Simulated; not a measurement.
# O_i (4-fold void) (+1) in a 72-atom cell of SnO2 (P4_2/mnm)

How does the lattice of SnO2 (P4_2/mnm) respond to O_i (4-fold void) at charge +1, and which states lie at the filling edge? The model is a cell of 72 host atoms with 1 O put in.

Main program and level: unnamed code; plane-wave PAW DFT, PBEsol; relaxation and single points of a defect supercell at fixed charge in a uniform background.

## (1) Starting point

The cell holds 73 atoms: 24 Sn and 49 O. Its edges and angles: a = 9.537 Å, b = 9.538 Å, c = 9.634 Å, α = 90.0°, β = 90.0°, γ = 90.0°. It derives from SnO2 (space group P4_2/mnm). Nearest the centre at fractional (0.250, 0.000, 0.727): O73 at 0.00 Å, O15 at 1.82 Å, O36 at 1.82 Å, O35 at 2.01 Å, O16 at 2.01 Å, Sn14 at 2.45 Å, Sn50 at 2.45 Å, Sn31 at 2.60 Å. The cell carries charge +1.

As a file:

```xyz
73
Lattice="9.5366 0.0000 0.0000 0.0000 9.5379 0.0000 0.0000 0.0000 9.6341" Properties=species:S:1:pos:R:3 pbc="T T T"
Sn    2.3841    2.3845    1.6057
Sn    0.0000    0.0000    0.0000
O     1.4603    1.4609    0.0000
O     3.8444    0.9235    1.6057
O     0.9239    3.8454    1.6057
O     3.3080    3.3080    0.0000
Sn    2.3841    2.3845    4.8171
Sn    0.0000    0.0000    3.2114
O     1.4603    1.4609    3.2114
O     3.8444    0.9235    4.8171
O     0.9239    3.8454    4.8171
O     3.3080    3.3080    3.2114
Sn    2.3841    2.3845    8.0284
Sn    0.0000    0.0000    6.4228
O     1.4603    1.4609    6.4228
O     3.8444    0.9235    8.0284
O     0.9239    3.8454    8.0284
O     3.3080    3.3080    6.4228
Sn    2.3841    7.1534    1.6057
Sn    0.0000    4.7689    0.0000
O     1.4603    6.2299    0.0000
O     3.8444    5.6925    1.6057
O     0.9239    8.6143    1.6057
O     3.3080    8.0770    0.0000
Sn    2.3841    7.1534    4.8171
Sn    0.0000    4.7689    3.2114
O     1.4603    6.2299    3.2114
O     3.8444    5.6925    4.8171
O     0.9239    8.6143    4.8171
O     3.3080    8.0770    3.2114
Sn    2.3841    7.1534    8.0284
Sn    0.0000    4.7689    6.4228
O     1.4603    6.2299    6.4228
O     3.8444    5.6925    8.0284
O     0.9239    8.6143    8.0284
O     3.3080    8.0770    6.4228
Sn    7.1524    2.3845    1.6057
Sn    4.7683    0.0000    0.0000
O     6.2286    1.4609    0.0000
O     8.6127    0.9235    1.6057
O     5.6921    3.8454    1.6057
O     8.0763    3.3080    0.0000
Sn    7.1524    2.3845    4.8171
Sn    4.7683    0.0000    3.2114
O     6.2286    1.4609    3.2114
O     8.6127    0.9235    4.8171
O     5.6921    3.8454    4.8171
O     8.0763    3.3080    3.2114
Sn    7.1524    2.3845    8.0284
Sn    4.7683    0.0000    6.4228
O     6.2286    1.4609    6.4228
O     8.6127    0.9235    8.0284
O     5.6921    3.8454    8.0284
O     8.0763    3.3080    6.4228
Sn    7.1524    7.1534    1.6057
Sn    4.7683    4.7689    0.0000
O     6.2286    6.2299    0.0000
O     8.6127    5.6925    1.6057
O     5.6921    8.6143    1.6057
O     8.0763    8.0770    0.0000
Sn    7.1524    7.1534    4.8171
Sn    4.7683    4.7689    3.2114
O     6.2286    6.2299    3.2114
O     8.6127    5.6925    4.8171
O     5.6921    8.6143    4.8171
O     8.0763    8.0770    3.2114
Sn    7.1524    7.1534    8.0284
Sn    4.7683    4.7689    6.4228
O     6.2286    6.2299    6.4228
O     8.6127    5.6925    8.0284
O     5.6921    8.6143    8.0284
O     8.0763    8.0770    6.4228
O     2.3841    0.0000    7.0045
```

The host's dielectric constants go in as inputs: (4.60, 4.60, 4.91) for the electrons alone, (13.48, 13.48, 10.41) with the ions, from a response run on this crystal (DFPT, PBEsol) at that run's own cell.

The cell's shortest repeat is 9.5 Å.

Spin is on, and the cell's moment is fixed at 1 μB.

## (2) Geometry, PBEsol

Random displacements of about 0.05 Å break the site symmetry at the start, so that the relaxation can reach a distorted minimum if there is one. Forces are taken at one point at (¼, ¼, ¼). The cell holds 1 electron fewer than the neutral one, with a uniform background that keeps it neutral on the whole. The electron count is odd, so at least one spin is unpaired; this run locks the moment at 1 μB.

File qp1_M1.relax/input.yaml:

```yaml
crystal:
  lattice:
    - [4.76829321, 0.0, 0.0]
    - [0.0, 4.76893569, 0.0]
    - [0.0, 0.0, 3.21137958]
  atoms:
    - { symbol: Sn, position: [0.5, 0.5, 0.5] }
    - { symbol: Sn, position: [0.0, 0.0, 0.0] }
    - { symbol: O, position: [0.3062512, 0.30634092, 0.0] }
    - { symbol: O, position: [0.8062512, 0.19365908, 0.5] }
    - { symbol: O, position: [0.1937488, 0.80634092, 0.5] }
    - { symbol: O, position: [0.6937488, 0.69365908, 0.0] }
  supercell: [2, 2, 3]
  defects: [{ interstitial: { symbol: O, position: [0.25, 0.0, 0.727055] } }]
total_charge: 1
basis:
  ecutwfc: 420
  xc_grid: 2
hamiltonian:
  xc: pbesol
  pseudopotentials: { kind: paw, paw: { folder: soft_1 }, xc_functional: pbe }
kpoints:
  mp_grid: { grid: [1, 1, 1], shift: [0.25, 0.25, 0.25] }
magnetization:
  spin_polarized: true
  initial_magnetization: 1
  spin_locking: { lock_magnetization: hard }
scf:
  occupations: { method: fixed }
  max_iter: 60
output:
  forces: true
  charged_corrections: { epsilon: [4.6, 4.6, 4.91], static_epsilon: [13.48, 13.48, 10.41] }
relax:
  f_tol: 0.02
  max_steps: 80
  random_displacement: { amplitude: 0.05, seed: 642 }
checkpoint:
  write: "../qp1_M1.relax.run"
  compress: false
  write_wavefunctions: true
  write_every: 100000
```

Started as:

```
$ dft run input.yaml --threads 4 --pin off --max-ram 15073MiB --backend cpu --events-out ev --progress --plain --runs-dir out
```

Numbers of over 12 decimals in the logs are rounded to 6 here.

The program printed:

```text
[... repeated set-up lines and file paths are left out, and long positions are rounded to six places ...]
Engine: dft, aarch64-unknown-linux-gnu
Pseudopotentials: kind: paw
Pseudopotential: Sn, paw, valence charge 14, recommended cutoff 420 eV (normal), soft_1/Sn.paw
Pseudopotential: O, paw, valence charge 6, recommended cutoff 420 eV (normal), soft_1/O.paw
Functional definition: PBEsol
  exchange = pbesol_x
  correlation = pbesol_c
Crystal: 73 atoms, lattice volume = 876.309 Å³
Basis set: ecut = 420 eV, 17113 PW (Γ), exchange–correlation on 128×128×144 points (8 copies of the dense FFT grid, shifted against one another)
Bands: 388, of which v1, the nominal top of the filled ones, is band 315 counted from 1 (314 counted from 0)
Symmetry: 1 space group operations
k-points: 1
Non-local potential: Sn, projectors of the file, l = 0: 2, l = 1: 2, l = 2: 2, l = 3: 1
Non-local potential: O, projectors of the file, l = 0: 2, l = 1: 2, l = 2: 1
PAW form: soft (Blöchl's): semilocal exchange-correlation on the pseudo side does not see the compensation charge
PAW frozen core: Sn, regenerated for the run's functional, and the local potential with it (the file was generated under x = pbe(κ = 0.804, μ = 0.219515), c = pbe(β = 0.066725))
PAW frozen core: O, regenerated for the run's functional, and the local potential with it (the file was generated under x = pbe(κ = 0.804, μ = 0.219515), c = pbe(β = 0.066725))
PAW one-centre angular grid: Sn, 590 points (default); XC on 64 Gauss nodes
PAW one-centre angular grid: O, 110 points (default); XC on 64 Gauss nodes
Initial density: superposition of atomic densities (chi_scale 0.1, normalization cell, long waves kept (reshape's long-wave potential 0.25 eV rms))
Starting moments: Σ|m| = 1 μB on 73 of 73 sites
Initial wavefunctions: pseudopotential atomic-orbital guess
Functional: x = pbesol(κ = 0.804, μ = 0.123457), c = pbesol(β = 0.046)
SCF iter   1: F=—  HF=-170294.160183 eV  |F-HF|=—  |Δ(HF+E_count)|=         —  Δρ=5.00e-2 (↑4.33e-2 ↓5.00e-2)  dr2=1.05e2  dr2_m=4.00e-1  M=1.000 μB ∫|m|=1.025 μB  β_m=0.30  ethr=3.10e-3  ⟨swp⟩=4.0  Hψ=2496  notcnv=0  defer=140
preconditioner: auto → Resta (q_TF=auto, 2.582 Å⁻¹)  ε∞=3.5  [insulator: Δε(μ)=0.223 eV  Ē_g=19.820 eV  n_scr=250 (ndim 8)  ℏωp=31.5 eV  f_vac=0.000  ε∞_Penn≈3.5]
spin=Collinear: Resta preconditioning applied to the charge; magnetization (m = ρ↑ − ρ↓) channel mixes plain (no charge-response kernel on spin).
SCF iter   2: F=—  HF=-170284.900757 eV  |F-HF|=—  |Δ(HF+E_count)|=    9.26e0  Δρ=3.26e-2 (↑3.12e-2 ↓3.26e-2)  dr2=2.77e1  dr2_m=5.96e-2  M=1.000 μB ∫|m|=1.043 μB  β_m=0.30  ethr=3.10e-3  ⟨swp⟩=4.0  Hψ=1486  notcnv=0  defer=140
SCF iter   3: F=—  HF=-170281.724752 eV  |F-HF|=—  |Δ(HF+E_count)|=    3.18e0  Δρ=2.12e-2 (↑1.99e-2 ↓2.12e-2)  dr2=8.09e0  dr2_m=3.78e-1  M=1.000 μB ∫|m|=1.089 μB  β_m=0.44  ethr=3.10e-3  ⟨swp⟩=3.0  Hψ=1236  notcnv=0  defer=143
SCF iter   4: F=—  HF=-170280.718454 eV  |F-HF|=—  |Δ(HF+E_count)|=    1.01e0  Δρ=1.26e-2 (↑9.53e-3 ↓1.26e-2)  dr2=3.22e0  dr2_m=1.36e-1  M=1.000 μB ∫|m|=1.085 μB  β_m=0.45  ethr=1.29e-3  ⟨swp⟩=2.5  Hψ=1235  notcnv=0  defer=143
SCF iter   5: F=—  HF=-170280.296564 eV  |F-HF|=—  |Δ(HF+E_count)|=   4.22e-1  Δρ=3.88e-3 (↑3.25e-3 ↓3.88e-3)  dr2=5.12e-1  dr2_m=4.14e-3  M=1.000 μB ∫|m|=1.113 μB  β_m=0.49  ethr=5.11e-4  ⟨swp⟩=2.5  Hψ=939  notcnv=0  defer=142
SCF iter   6: F=—  HF=-170280.258878 eV  |F-HF|=—  |Δ(HF+E_count)|=   3.77e-2  Δρ=2.16e-3 (↑1.77e-3 ↓2.16e-3)  dr2=1.44e-1  dr2_m=2.22e-3  M=1.000 μB ∫|m|=1.123 μB  β_m=0.60  ethr=8.14e-5  ⟨swp⟩=2.5  Hψ=749  notcnv=0  defer=143
SCF iter   7: F=—  HF=-170280.258608 eV  |F-HF|=—  |Δ(HF+E_count)|=   2.69e-4  Δρ=2.51e-3 (↑1.20e-3 ↓2.51e-3)  dr2=8.82e-2  dr2_m=1.09e-2  M=1.000 μB ∫|m|=1.131 μB  β_m=0.52  ethr=2.29e-5  ⟨swp⟩=3.0  Hψ=1081  notcnv=0  defer=143
SCF iter   8: F=—  HF=-170280.253036 eV  |F-HF|=—  |Δ(HF+E_count)|=   5.57e-3  Δρ=6.73e-4 (↑4.74e-4 ↓6.73e-4)  dr2=5.36e-3  dr2_m=1.27e-3  M=1.000 μB ∫|m|=1.134 μB  β_m=0.69  ethr=1.40e-5  ⟨swp⟩=2.5  Hψ=937  notcnv=0  defer=143
SCF iter   9: F=—  HF=-170280.256455 eV  |F-HF|=—  |Δ(HF+E_count)|=   3.42e-3  Δρ=1.00e-3 (↑2.73e-4 ↓1.00e-3)  dr2=8.97e-3  dr2_m=1.83e-3  M=1.000 μB ∫|m|=1.138 μB  β_m=0.69  ethr=8.52e-7  ⟨swp⟩=2.0  Hψ=1373  notcnv=0  defer=143
SCF iter  10: F=—  HF=-170280.256164 eV  |F-HF|=—  |Δ(HF+E_count)|=   2.91e-4  Δρ=3.17e-4 (↑3.17e-4 ↓3.10e-4)  dr2=2.93e-3  dr2_m=8.79e-5  M=1.000 μB ∫|m|=1.140 μB  β_m=0.56  ethr=8.52e-7  ⟨swp⟩=2.0  Hψ=1273  notcnv=0  defer=143
SCF iter  11: F=—  HF=-170280.255837 eV  |F-HF|=—  |Δ(HF+E_count)|=   3.27e-4  Δρ=1.95e-4 (↑4.48e-5 ↓1.95e-4)  dr2=2.83e-4  dr2_m=8.20e-5  M=1.000 μB ∫|m|=1.140 μB  β_m=0.64  ethr=4.66e-7  ⟨swp⟩=2.0  Hψ=1272  notcnv=0  defer=143
SCF iter  12: F=—  HF=-170280.255825 eV  |F-HF|=—  |Δ(HF+E_count)|=   1.17e-5  Δρ=3.12e-5 (↑2.36e-5 ↓3.12e-5)  dr2=1.01e-5  dr2_m=3.59e-6  M=1.000 μB ∫|m|=1.141 μB  β_m=0.72  ethr=4.50e-8  ⟨swp⟩=2.0  Hψ=1045  notcnv=0  defer=143
SCF iter  13: F=—  HF=-170280.255828 eV  |F-HF|=—  |Δ(HF+E_count)|=   2.47e-6  Δρ=1.75e-5 (↑1.73e-5 ↓1.75e-5)  dr2=4.43e-6  dr2_m=1.18e-6  M=1.000 μB ∫|m|=1.141 μB  β_m=0.68  ethr=1.59e-9  ⟨swp⟩=4.0  Hψ=2231  notcnv=0
SCF iter  14: F=—  HF=-170280.255828 eV  |F-HF|=—  |Δ(HF+E_count)|=   3.26e-8  Δρ=1.15e-5 (↑1.15e-5 ↓1.14e-5)  dr2=6.60e-7  dr2_m=8.53e-7  M=1.000 μB ∫|m|=1.141 μB  β_m=0.84  ethr=7.04e-10  ⟨swp⟩=3.0  Hψ=1704  notcnv=0
SCF iter  15: F=—  HF=-170280.255829 eV  |F-HF|=—  |Δ(HF+E_count)|=   1.20e-6  Δρ=9.69e-6 (↑7.29e-6 ↓9.69e-6)  dr2=6.18e-7  dr2_m=4.15e-7  M=1.000 μB ∫|m|=1.141 μB  β_m=0.92  ethr=1.05e-10  ⟨swp⟩=3.0  Hψ=1703  notcnv=0
SCF iter  16: F=-170280.255829 eV  HF=-170280.255830 eV  |F-HF|=1.10e-6  |Δ(HF+E_count)|=   7.79e-7  Δρ=8.59e-6 (↑6.27e-6 ↓8.59e-6)  dr2=1.31e-6  dr2_m=1.19e-7  M=1.000 μB ∫|m|=1.141 μB  ethr=9.83e-11  ⟨swp⟩=3.0  Hψ=1705  notcnv=0
SCF 1 converged in 16 iterations: F = -170280.255829 eV  dr2 = 1.31e-6
  greatest PAW one-centre occupation: 0.997 electrons in one spin orbital (limit 2), on the Sn atom at site 12 (counted from 0), in its partial waves of l = 2
relax step   1: F+E_penalty+E_count = -170280.25582880 eV  Δ(F+E_penalty+E_count) = +0.000e0 eV  max|allowed force component| = 3.060e0 eV/Å  Δτ_max = 0.0000 Å  (16 SCF iters, dr2 threshold 1.00e-5 eV, accepted)
[... the SCF cycles and remarks between the steps are left out from here to the last step ...]
[...]
relax step  16: F+E_penalty+E_count = -170284.02552460 eV  Δ(F+E_penalty+E_count) = -1.088e-6 eV  max|allowed force component| = 3.239e-2 eV/Å  Δτ_max = 0.0000 Å  (9 SCF iters, accepted)
relax step  17: F+E_penalty+E_count = -170284.02533953 eV  Δ(F+E_penalty+E_count) = +1.851e-4 eV  max|allowed force component| = 5.441e-2 eV/Å  Δτ_max = 0.0093 Å  (9 SCF iters, rejected (line search))
SCF iter   1: F=—  HF=-170284.024449 eV  |F-HF|=—  |Δ(HF+E_count)|=         —  Δρ=2.74e-4 (↑2.74e-4 ↓2.61e-4)  dr2=6.60e-4  dr2_m=1.33e-4  M=1.000 μB ∫|m|=1.100 μB  β_m=0.30  ethr=1.09e-6  ⟨swp⟩=5.0  Hψ=1729  notcnv=0  defer=143
SCF iter   2: F=—  HF=-170284.024407 eV  |F-HF|=—  |Δ(HF+E_count)|=   4.20e-5  Δρ=1.91e-4 (↑1.91e-4 ↓1.82e-4)  dr2=3.01e-4  dr2_m=7.01e-5  M=1.000 μB ∫|m|=1.100 μB  β_m=0.60  ethr=1.05e-7  ⟨swp⟩=2.0  Hψ=965  notcnv=0  defer=143
SCF iter   3: F=—  HF=-170284.024420 eV  |F-HF|=—  |Δ(HF+E_count)|=   1.31e-5  Δρ=5.67e-5 (↑3.72e-5 ↓5.67e-5)  dr2=5.72e-5  dr2_m=3.39e-6  M=1.000 μB ∫|m|=1.101 μB  β_m=0.56  ethr=4.78e-8  ⟨swp⟩=2.0  Hψ=1267  notcnv=0  defer=138
SCF iter   4: F=—  HF=-170284.025779 eV  |F-HF|=—  |Δ(HF+E_count)|=   1.36e-3  Δρ=2.20e-5 (↑1.61e-5 ↓2.20e-5)  dr2=8.97e-6  dr2_m=6.78e-7  M=1.000 μB ∫|m|=1.100 μB  β_m=0.65  ethr=9.09e-9  ⟨swp⟩=2.0  Hψ=1267  notcnv=0  defer=138
SCF iter   5: F=—  HF=-170284.025780 eV  |F-HF|=—  |Δ(HF+E_count)|=   3.94e-7  Δρ=1.50e-5 (↑9.86e-6 ↓1.50e-5)  dr2=4.77e-6  dr2_m=1.88e-7  M=1.000 μB ∫|m|=1.100 μB  β_m=0.53  ethr=1.43e-9  ⟨swp⟩=2.0  Hψ=1267  notcnv=0  defer=138
SCF iter   6: F=—  HF=-170284.025779 eV  |F-HF|=—  |Δ(HF+E_count)|=   5.95e-7  Δρ=3.65e-6 (↑2.02e-6 ↓3.65e-6)  dr2=2.23e-7  dr2_m=1.82e-8  M=1.000 μB ∫|m|=1.100 μB  β_m=0.55  ethr=7.58e-10  ⟨swp⟩=2.0  Hψ=1267  notcnv=0  defer=138
iter 7 did not close the SCF: its close was put off for a magnetic moment that had not settled (scf_convergence_deferred on its scf_iter line)
SCF iter   7: F=-170284.025779 eV  HF=-170284.025779 eV  |F-HF|=3.78e-9  |Δ(HF+E_count)|=   1.47e-8  Δρ=1.36e-6 (↑1.36e-6 ↓1.27e-6)  dr2=4.92e-8  dr2_m=1.49e-9  M=1.000 μB ∫|m|=1.100 μB  β_m=0.63  ethr=1.59e-11  ⟨swp⟩=4.0  Hψ=2214  notcnv=0
iter 8 did not close the SCF: its close was put off for a magnetic moment that had not settled (scf_convergence_deferred on its scf_iter line)
SCF iter   8: F=-170284.025779 eV  HF=-170284.025779 eV  |F-HF|=6.78e-9  |Δ(HF+E_count)|=   1.57e-8  Δρ=1.11e-6 (↑6.42e-7 ↓1.11e-6)  dr2=1.96e-8  dr2_m=1.58e-9  M=1.000 μB ∫|m|=1.100 μB  β_m=0.63  ethr=7.83e-12  ⟨swp⟩=1.0  Hψ=2051  notcnv=0
SCF iter   9: F=-170284.025779 eV  HF=-170284.025779 eV  |F-HF|=9.02e-10  |Δ(HF+E_count)|=   2.97e-9  Δρ=2.93e-7 (↑2.61e-7 ↓2.93e-7)  dr2=2.22e-9  dr2_m=6.27e-11  M=1.000 μB ∫|m|=1.100 μB  ethr=3.11e-12  ⟨swp⟩=1.0  Hψ=2051  notcnv=0
SCF 18 converged in 9 iterations: F = -170284.025779 eV  dr2 = 2.22e-9
relax step  18: F+E_penalty+E_count = -170284.02577912 eV  Δ(F+E_penalty+E_count) = -2.545e-4 eV  max|allowed force component| = 1.326e-2 eV/Å  Δτ_max = 0.0037 Å  (9 SCF iters, accepted)
NSCF: frozen V_eff on 1 k-points
the band table was solved once a step of the walk had ended and its energy, with any forces and stress, was formed, with the checks that follow a solve (3322 applications of the Hamiltonian). They found nothing against the state; [...]
SCF converged after 9 iterations
Stability checked in part: among states of this total moment the steps that led to this state did not find it unstable. No probe was made; neither looks for a lower state of another moment (fixed_total_moment; see scf.lower_state_search)
Magnetization: 1.0000 μB (315.0000 up, 314.0000 down)
Absolute magnetization: 1.1023 μB (∫|ρ↑−ρ↓|, with the PAW one-centre terms)
Spin contamination: 0.0023 ħ² per cell (⟨S²⟩ above its minimum at these occupations)
Per-site moments (μB) at R_I (Å): [(-7.427362338432438e-6, 0.849162), (-0.00023163, 0.849212), (0.0032592, 0.851396), [... 70 left out ...]
Free energy (F): -170284.025779 eV
Harris-Foulkes:  -170284.025779 eV  (|F-HF|=9.02e-10)
Internal energy: -170284.025779 eV  (E = F + TS)
E sigma→0 (E₀):  -170284.025779 eV
Fermi energy:    9.136554 (↑ 9.069915, ↓ 9.136554) eV
--- Per-component energies (eV) ---
  E_band       = -1558.588595
  E_kinetic    = 12340.149111
  E_local      = -38418.673652  (includes V_loc(G=0)·N_el)
  E_nonlocal   = 6123.323084
  E_hartree    = 17387.041836
  E_xc         = -6423.656844
  E_vxc        = -6341.963648  (∫ρ·V_xc dr)
  E_paw        = -110905.502406  (= ΣΔE_a)
  E_vpaw       = -10035.554144  (= ΣTr[D̂ρ^β])
  E_aug_tail   = 0.047239  (compensation charges beyond the density's cutoff)
  E_ewald      = -50395.319403
  E_core_change = 8.565257  (= ΣΔE_core)
  E_smearing   = -0.000000  (= −TS)
  E_closure    = 0.000000  (closes the sum)
  E_deformation_potential = 17.632041  (in the stress; not in F)
  Σ components = -170284.025779   (vs F -170284.025779, Δ=0.00e0)
--- Forces (eV/Å), atoms counted from 1 ---
  atom   1  Sn    -0.00132615    -0.00225058     0.00150503
  atom   2  Sn     0.00197538    -0.00041585     0.01325673
  [... 10 atoms left out ...]
  atom  13  Sn     0.00095746     0.00122285    -0.00354028
  atom  14  Sn    -0.00029969     0.00006306    -0.00918246
  atom  15  O      0.00111403    -0.00285382     0.00154628
  atom  16  O      0.00263780     0.00079597     0.00203933
  [... 12 atoms left out ...]
  atom  29  O      0.00419631    -0.00162100    -0.00537080
  [... 1 atom left out ...]
  atom  31  Sn     0.00319385    -0.00151471    -0.00325045
  [... 3 atoms left out ...]
  atom  35  O     -0.01045983     0.00675713     0.00197966
  atom  36  O      0.00273240    -0.00099259     0.00277848
  [... 13 atoms left out ...]
  atom  50  Sn    -0.00202298     0.00100442    -0.00225557
  [... 22 atoms left out ...]
  atom  73  O      0.00087572     0.00577485    -0.00223569
  max |Σ_I F_I| component: 3.98e-5 eV/Å
--- Charged-cell corrections in eV (Makov–Payne, q = +1.000 e, ε = [13.480, 13.480, 10.410]) ---
  F (periodic)     = -170284.025779  (uncorrected; the corrections below are reported, never added to it)
  E_corr1          = +0.171457  (monopole, q²α_M/2ε̄L, of the cell on which ε is isotropic)
  F Makov-Payne    = -170283.854322  (F + E_corr1; no measured alignment; for a localised charge, not one spread in a band: unchecked)
  no potential alignment in this run, which stands beside a crystal: run the host's input off dft write-host-input, and read the two finished runs by dft place-levels (neither reads a slab, a wire or a sheet, whose cell leaves a vacuum)
--- Band table (eV) ---
  k-point 0 ↑: bands = ["-14.3314", "-11.8538", "-11.7765", "-11.7007", [... 380 left out ...] "19.9537", "19.9840", "20.0281", "20.0624"]
  k-point 0 ↓: bands = ["-13.9593", "-11.8509", "-11.7738", "-11.6946", [... 380 left out ...] "19.9593", "19.9902", "20.0341", "20.0690"]
--- Relaxed structure (18 steps of the walk, 14 accepted, 0 SCFs on fresh bases) ---
  F+E_penalty+E_count = -170284.02577912 eV   max|allowed force component| = 1.326e-2 eV/Å
  atoms:
    - { symbol: Sn, position: [0.245775, 0.245547, 0.166918] }
    - { symbol: Sn, position: [0.001870, -0.000456, 0.000329] }
    [... 10 atoms left out ...]
    - { symbol: Sn, position: [0.262328, 0.266108, 0.841525] }
    - { symbol: Sn, position: [-0.017333, -0.021801, 0.668637] }
    - { symbol: O, position: [0.141171, 0.187967, 0.664273] }
    - { symbol: O, position: [0.402435, 0.101552, 0.832770] }
    [... 12 atoms left out ...]
    - { symbol: O, position: [0.087241, 0.888024, 0.497212] }
    [... 1 atom left out ...]
    - { symbol: Sn, position: [0.251423, 0.745532, 0.834669] }
    [... 3 atoms left out ...]
    - { symbol: O, position: [0.085954, 0.886746, 0.838267] }
    - { symbol: O, position: [0.350479, 0.840658, 0.667108] }
    [... 13 atoms left out ...]
    - { symbol: Sn, position: [0.498700, -7.4503383258458e-6, 0.666731] }
    [... 22 atoms left out ...]
    - { symbol: O, position: [0.188660, 0.049402, 0.662809] }
```

It took 11 min on 4 threads of Arm Neoverse V2, shared host; peak memory 3.7 GiB.

Relaxation path:

| step | energy less that of the first step (eV) | largest force component (eV/Å) |
| --- | --- | --- |
| 1 | 0.0000 | 3.0596 |
| 2 | -2.6155 | 1.5930 |
| 3 | -3.0951 | 0.7912 |
| 4 | -3.1502 | 0.7922 |
| 5 | -3.3276 | 0.5361 |
| 6 | -3.4351 | 0.8168 |
| 7 | -3.6372 | 0.3819 |
| 8 | -3.6021 | 2.3445 |
| 9 | -3.7056 | 0.3629 |
| 10 | -3.7472 | 0.1898 |
| 11 | -3.7597 | 0.2850 |
| 12 | -3.7449 | 0.3763 |
| 13 | -3.7657 | 0.1555 |
| 14 | -3.7697 | 0.0324 |
| 15 | -3.7696 | 0.0539 |
| 16 | -3.7697 | 0.0324 |
| 17 | -3.7695 | 0.0544 |
| 18 | -3.7699 | 0.0133 |

Relaxation steps 8, 12, 15, 17 were tried and not accepted.

The atoms that moved most (Å, from the sites as typed, ahead of the random displacement, the mean shift of all atoms taken out):

| atom | dx | dy | dz | length |
| --- | --- | --- | --- | --- |
| O73 | -0.583 | 0.466 | -0.615 | 0.967 |
| O15 | -0.112 | 0.327 | -0.019 | 0.346 |
| Sn14 | -0.164 | -0.213 | 0.023 | 0.269 |
| Sn7 | 0.131 | 0.156 | -0.071 | 0.216 |
| Sn13 | 0.119 | 0.149 | 0.083 | 0.208 |
| O35 | -0.102 | -0.161 | 0.052 | 0.198 |
| O29 | -0.090 | -0.149 | -0.023 | 0.176 |
| O72 | -0.118 | -0.094 | 0.010 | 0.151 |

The largest force component ends at 0.0133 eV/Å, within the tolerance of 0.02 eV/Å. The energy fell by 3.77 eV, counted from the randomly displaced start.

Neighbours of O73 at the end:

| atom | distance (Å) |
| --- | --- |
| O15 | 1.397 |
| Sn14 | 2.079 |
| O29 | 2.419 |
| O35 | 2.495 |
| O36 | 2.519 |
| O10 | 2.646 |
| O16 | 2.662 |
| Sn7 | 2.741 |
| Sn13 | 2.780 |

Among the atoms that came to bonding distance: O15–O73 1.40 Å (from 1.82).

(Continued in part 2 of 3.)

[Logs are printed without paths, hosts, clocks, repeated set-up lines and the standing remarks that a program may print on its own settings, such as how far it seeks lower states.]

[Hosts, paths, dates, database ids (printed as entryN), source tags and the programs' standing remarks are cut or masked in the printed files.]

[A defect's name tells the site on which it was built; relaxed atoms can leave that site.]

[For some hosts the program warned that the k-mesh of the response run may be too coarse for force constants and the static dielectric constant; such warnings are not shown here.]
